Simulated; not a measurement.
Planning a GW calculation on SrZrO3 (P4mm).

Symmetry: P4mm, No. 99, tetragonal system. Conventional cell: a = 4.177 Å, b = 4.177 Å, c = 4.275 Å, α = 90.00°, β = 90.00°, γ = 90.00°. Nearest to Sr lie 12 O at 2.68 to 3.34 Å. Nearest to Zr lie 6 O at 2.03 to 2.25 Å. O has 2 Zr at 2.03 to 2.25 Å and 4 Sr at 2.97 Å nearest. Nearest to O lie 2 Zr at 2.10 Å and 4 Sr at 2.68 to 3.34 Å. Farther neighbours and most contacts between anions are not listed.

```
Sr Zr O
1.0
     4.17686    0.00000    0.00000
     0.00000    4.17686    0.00000
     0.00000    0.00000    4.27499
Sr Zr O
1 1 3
Direct
  0.50000 0.50000 0.55898
  0.00000 0.00000 0.00460
  0.00000 0.00000 0.47900
  0.50000 0.00000 0.95071
  0.00000 0.50000 0.95071
```

The cell and positions are those that the Materials Project relaxed with its own functionals (PBE, PBE+U or r2SCAN), kept fixed.

Runs so far (start LDA, PAW set soft_1 files, 4×4×4 mesh). Times are wall times on 1 × NVIDIA H100 80GB HBM3 (shared by 6 runs) with 3 threads of AMD EPYC 7R13 (Zen 3), shared host, good to a factor of about two.

```tsv
bands summed	cutoff (eV)	gap on the mesh (eV)	time
117	69	4.958	18 s
294	138	4.984	29 s
```

What should the next rung give, with 610 bands and screening to 230 eV, and where is the limit?

The error falls about as one over the bands when the cutoff rises with them. A line through the two highest rungs given predicts 4.993 eV; the run gave 5.071 eV, a miss of 0.078 eV, so the law fails here: the steps don't follow it yet. The two highest rungs put the limit near 5.152 eV, the pair below near 5.001 eV; neither can be trusted until a further rung is run.

Gaps are over the mesh's points; an edge off the mesh would be missed. Limits: not at the basis limit; no spin-orbit coupling; coarse k mesh.

[Paths, hosts, dates, memory and timing lines, banners, echoed tables and standing remarks are left out of the program output.]

[Logs are printed without paths, hosts, clocks, repeated set-up lines and the standing remarks that a program may print on its own settings, such as how far it seeks lower states.]

[Runs of the session that timed out or met a known fault of the program may be left out.]

[Cells called generated may have been cut or substituted from an entry of the Crystallography Open Database or the Materials Project.]

[Hosts, paths, dates, database ids (printed as entryN), source tags and the programs' standing remarks are cut or masked in the printed files.]
